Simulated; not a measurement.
# Phonon-limited resistivity of TePt (R-3m)

How good a conductor is TePt (R-3m) when only phonons scatter, and how much computing does the answer need?

Calculated with an electronic-structure code; DFT PBEsol, scalar-relativistic, plane waves, PAW.

Experimental background.

“Electronic and topological properties of the van der Waals layered superconductor PtTe” (2022, arxiv:2203.06655) reports for PtTe, by low-temperature heat capacity (flux-grown crystals): Sommerfeld coefficient γ (electronic heat capacity coefficient per formula unit, fit 0.63 to …) 3 mJ/(mol K²).

Most raw output is cut from this account.

**1. Set-up**

Symmetry: R-3m, No. 166, trigonal system. The conventional cell has a = 3.963 Å, b = 3.963 Å, c = 19.983 Å, α = 90.00°, β = 90.00°, γ = 120.00°. Nearest to Te lie 3 Pt at 2.59 Å. Nearest to Pt lie 3 Te at 2.59 Å and 3 Pt at 2.72 Å. Farther neighbours and most contacts between anions are not listed.

**2. Relaxing cell and atoms**

The structure is brought to rest under this functional.

Input file input.yaml:

```yaml
crystal:
  lattice:
    - [1.9815661262, 1.1440577364, 6.6610334788]
    - [-1.9815661262, 1.1440577364, 6.6610334788]
    - [0.0, -2.2881154728, 6.6610334788]
  atoms:
    - { symbol: Te, position: [0.598, 0.598, 0.598] }
    - { symbol: Te, position: [0.402, 0.402, 0.402] }
    - { symbol: Pt, position: [0.8703333333, 0.8703333333, 0.8703333333] }
    - { symbol: Pt, position: [0.1296666667, 0.1296666667, 0.1296666667] }
kpoints:
  mp_grid: { grid: [9, 9, 9] }
hamiltonian:
  xc: pbesol
scf:
  occupations: { method: gaussian, width: 0.1 }
output:
  forces: true
  stress: true
  eigenvalues: true
relax:
  adjacent_minimum: "off"
  f_tol: 0.005
  max_steps: 80
  cell: { stress_tol: 0.05 }
```

Run with:

```console
> dft run input.yaml --threads 8 --pin off --max-ram 16384MiB --backend cpu --events-out ev --progress --plain --runs-dir out
```

Run time: 11 s. Hardware: 8 threads of Arm Neoverse V2, shared host; peak memory 0.66 GiB; 83 s of CPU time.

Relaxation path:

```csv
step,energy less that of the first step (eV),largest force component (eV/Å),pressure (GPa),volume (Å³)
1,0.0000,0.1632,-0.35,90.60
2,0.0011,0.1792,0.92,89.35
3,-0.0016,0.0813,-0.56,90.34
4,-0.0025,0.0141,0.05,90.10
5,-0.0025,0.0042,0.01,90.01
6*,-0.0024,0.0042,0.01,90.01
```

Relaxation steps marked * repeat the geometry before them on a plane-wave basis chosen anew for their cell, so energy and pressure can jump there. Relaxation step 2 was tried and not accepted.

Forces are held to the 12 operations that the run works with; a distortion that breaks them can't arise in this run.

```csv
"conventional cell, symmetrised",before,after,change
a (Å),3.963,3.961,-0.0 %
b (Å),3.963,3.961,-0.0 %
c (Å),19.983,19.870,-0.6 %
volume (Å³/atom),22.65,22.50,-0.7 %
```

Final coordinates:

```cif
data_structure
_symmetry_space_group_name_H-M 'P 1'
_symmetry_Int_Tables_number 1
_cell_length_a 7.0071
_cell_length_b 7.0071
_cell_length_c 7.0071
_cell_angle_alpha 32.838
_cell_angle_beta 32.838
_cell_angle_gamma 32.838
_cell_volume 90.01
loop_
_atom_site_label
_atom_site_type_symbol
_atom_site_fract_x
_atom_site_fract_y
_atom_site_fract_z
_atom_site_occupancy
Te1 Te 0.59843 0.59843 0.59843 1
Te2 Te 0.40157 0.40157 0.40157 1
Pt3 Pt 0.86994 0.86994 0.86994 1
Pt4 Pt 0.13006 0.13006 0.13006 1
```

Numbers from this step:

```
pressure          : 0.01215 GPa
volume per atom   : 22.50 Å³
metallic on mesh  : yes
gap on the k-mesh : 0 eV
```

The largest force is now 0.0042 eV/Å and the largest stress component 0.023 GPa.

**3. Tight relaxation**

Phonons are second derivatives about the minimum, so the remaining forces must be small: the thresholds are tightened.

Input file input.yaml:

```yaml
crystal:
  lattice:
    - [1.9806566643, 1.1435326583, 6.6233866493]
    - [-1.9806566643, 1.1435326583, 6.6233866493]
    - [0.0, -2.2870653166, 6.6233866493]
  atoms:
    - { symbol: Te, position: [0.598428031, 0.598428031, 0.598428031] }
    - { symbol: Te, position: [0.401571969, 0.401571969, 0.401571969] }
    - { symbol: Pt, position: [0.8699391236, 0.8699391236, 0.8699391236] }
    - { symbol: Pt, position: [0.1300608764, 0.1300608764, 0.1300608764] }
kpoints:
  mp_grid: { grid: [9, 9, 9] }
hamiltonian:
  xc: pbesol
scf:
  occupations: { method: methfessel_paxton, width: 0.2 }
output:
  forces: true
  stress: true
  eigenvalues: true
relax:
  adjacent_minimum: "off"
  f_tol: 0.001
  max_steps: 60
  cell: { stress_tol: 0.01 }
```

The job ended after 12 s (8 threads; peak memory 0.66 GiB).

Little changed from the start: no atom moved by 0.005 Å and no cell edge by 0.1 %.

This step gave:

```
pressure        : -1.69e-4 GPa
volume per atom : 22.51 Å³
```

The largest force is now 1.4e-4 eV/Å and the largest stress component 0.0029 GPa, small enough for phonons.

**4. Lattice stability: q 2×2×2, k 6×6×6**

Before any scattering is computed, the phonons show whether the structure is a minimum.

Input file input.yaml:

```yaml
crystal:
  lattice:
    - [1.9804332812, 1.143403688, 6.6278177913]
    - [-1.9804332812, 1.143403688, 6.6278177913]
    - [0.0, -2.286807376, 6.6278177913]
  atoms:
    - { symbol: Te, position: [0.5983774108, 0.5983774108, 0.5983774108] }
    - { symbol: Te, position: [0.4016225892, 0.4016225892, 0.4016225892] }
    - { symbol: Pt, position: [0.8699170969, 0.8699170969, 0.8699170969] }
    - { symbol: Pt, position: [0.1300829031, 0.1300829031, 0.1300829031] }
kpoints:
  mp_grid: { grid: [6, 6, 6] }
hamiltonian:
  xc: pbesol
scf:
  occupations: { method: methfessel_paxton, width: 0.2 }
output:
  eigenvalues: true
phonons:
  method: dfpt
  qmesh: [2, 2, 2]
  temperatures: { t_max: 1000, t_step: 50 }
  qpath:
    path:
      - [[0.0, 0.0, 0.0], [0.5, 0.5, 0.5], [0.81349219, 0.18650781, 0.5]]
      - [[0.5, -0.18650781, 0.18650781], [0.5, 0.0, 0.0], [0.0, 0.0, 0.0], [0.34325391, -0.34325391, 0.0]]
      - [[0.65674609, 0.0, 0.34325391], [0.5, 0.0, 0.5], [0.0, 0.0, 0.0]]
    npoints: 10
```

It took 98 s on 8 threads; peak memory 1.6 GiB; 12 min of CPU time.

This step gave:

- zero point energy: 0.09126 eV/cell
- share of imaginary modes in the plain interpolation between solved wavevectors: 0
- highest frequency, solved or plainly interpolated: 182.3 cm⁻¹
- Debye temperature (second moment): 244 K

Solved on the 2×2×2 mesh alone; all other wavevectors are interpolated. Phonon branches along the path, in cm⁻¹:

```csv
point,branch 1,branch 2,branch 3,branch 4,branch 9,branch 10,branch 11,branch 12
Γ,0,0,0,85,159,162,177,177
halfway,18,18,31,88,157,162,179,179
T,25,25,45,90,155,162,181,181
halfway,44,59,68,93,166,168,177,180
H2,64,73,80,97,166,174,177,180
jump to H0,64,73,80,97,166,174,177,180
halfway,64,71,82,92,168,170,176,182
L,54,70,78,97,160,172,179,182
halfway,44,44,70,86,158,171,178,178
Γ,0,0,0,85,159,162,177,177
halfway,49,62,68,87,165,168,176,180
S0,64,73,80,97,166,174,178,179
jump to S2,64,73,80,97,166,174,178,179
halfway,62,63,79,95,166,171,178,182
F,53,60,77,97,163,168,181,181
halfway,43,46,72,90,157,172,178,179
Γ,0,0,0,85,159,162,177,177
```

Lowest modes at the softest wavevector of the mesh. Modes at q = (0.500, 0.500, 0.500), with each element's share of the kinetic energy:

```csv
mode,frequency (cm⁻¹),Te %,Pt %
1,24.7,39,61
2,24.7,39,61
3,45.3,32,68
4,90.0,66,34
5,90.0,66,34
6,108.2,53,47
```

Displacements in mode 2 (24.7 cm⁻¹), the largest set to 1, in the home cell:
```
Te1  0.00 -0.98  0.00
Te2  0.00 -0.98  0.00
Pt3  0.00  1.00  0.00
Pt4  0.00  1.00  0.00
```

Displacements in mode 5 (90.0 cm⁻¹), the largest set to 1, in the home cell:
```
Te1  0.00  1.00  0.00
Te2  0.00 -1.00  0.00
Pt3  0.00 -0.59  0.00
Pt4  0.00  0.59  0.00
```

Among the solved wavevectors the lowest mode, translations apart, is 24.7 cm⁻¹, so these are real on this k mesh.

**5. Electron–phonon run: q 2×2×2, k 6×6×6, scattering 8×8×8**

The cheapest meshes give a first estimate and the cost of a run.

Changes to input.yaml since step 4:

```diff
@@ -28 +28,6 @@
     npoints: 10
+  electrical_resistivity:
+    mesh: [8, 8, 8]
+    temperatures: [20.0, 50.0, 80.0, 100.0, 150.0, 200.0, 273.0, 300.0, 400.0, 500.0, 600.0, 800.0]
+  superconductivity: { mesh: [8, 8, 8], eliashberg_equations: false }
+  electron_occupations: "off"
```

Elapsed: 2.4 min, on 8 threads; peak memory 1.6 GiB.

This step gave:

```
resistivity at 300 K                 : 12.36 μΩ cm, mean of the axes
coupling constant λ                  : 0.3933
density of states at the Fermi level : 0.9335 states/eV a spin and cell
log mean phonon energy ħω_log        : 10.53 meV
transport coupling constant λ_tr     : 0.3659, 0.3659, 0.4098 (xx, yy, zz)
Drude plasma energy                  : 6.601, 6.601, 5.251 eV (xx, yy, zz)
resistivity times mean free path     : 10.14, 10.14, 14.51 × 10⁻¹⁶ Ω m² (xx, yy, zz)
second-moment phonon energy ħω₂      : 13.17 meV
```

Some points of the scattering mesh along the symmetry lines, up to three branches each (those of largest λ), at most 39 rows; the frequencies are those of the scattering step, which can differ from the solved and plainly interpolated ones; single rows converge slowly. Mode couplings:

```csv
q1,q2,q3,branch,ħω (meV),λ_q,half width (meV)
0.375,0.375,0.375,1,2.83,0.101,0.00237
0.375,0.375,0.375,2,2.83,0.101,0.00237
0.375,0.375,0.375,3,5.14,0.0645,0.00499
0.375,0,0,1,6.53,0.0763,0.00952
0.375,0,0,2,7.66,0.0506,0.00871
0.375,0,0,3,9.89,0.0628,0.018
0.125,0,0,1,2.57,0.0808,0.00156
0.125,0,0,2,3.15,0.0764,0.00222
0.125,0,0,3,5.09,0.0631,0.00479
0.375,0,0.375,1,6.23,0.0515,0.00587
0.375,0,0.375,2,7.33,0.0444,0.007
0.375,0,0.375,3,9.89,0.0606,0.0174
```

Some states were left unconverged by the eigensolver. By its own test the run is not converged in the mesh. λ = 0.393 and 12.4 μΩ cm at 300 K. The run's own test puts 29 % between its two finest meshes on the component of the resistivity at 300 K that moves most, so it is not converged.

[end of part 1 of 2]

[Logs are printed without paths, hosts, clocks, repeated set-up lines and the standing remarks that a program may print on its own settings, such as how far it seeks lower states.]

[Hosts, paths, dates, database ids (printed as entryN), source tags and the programs' standing remarks are cut or masked in the printed files.]
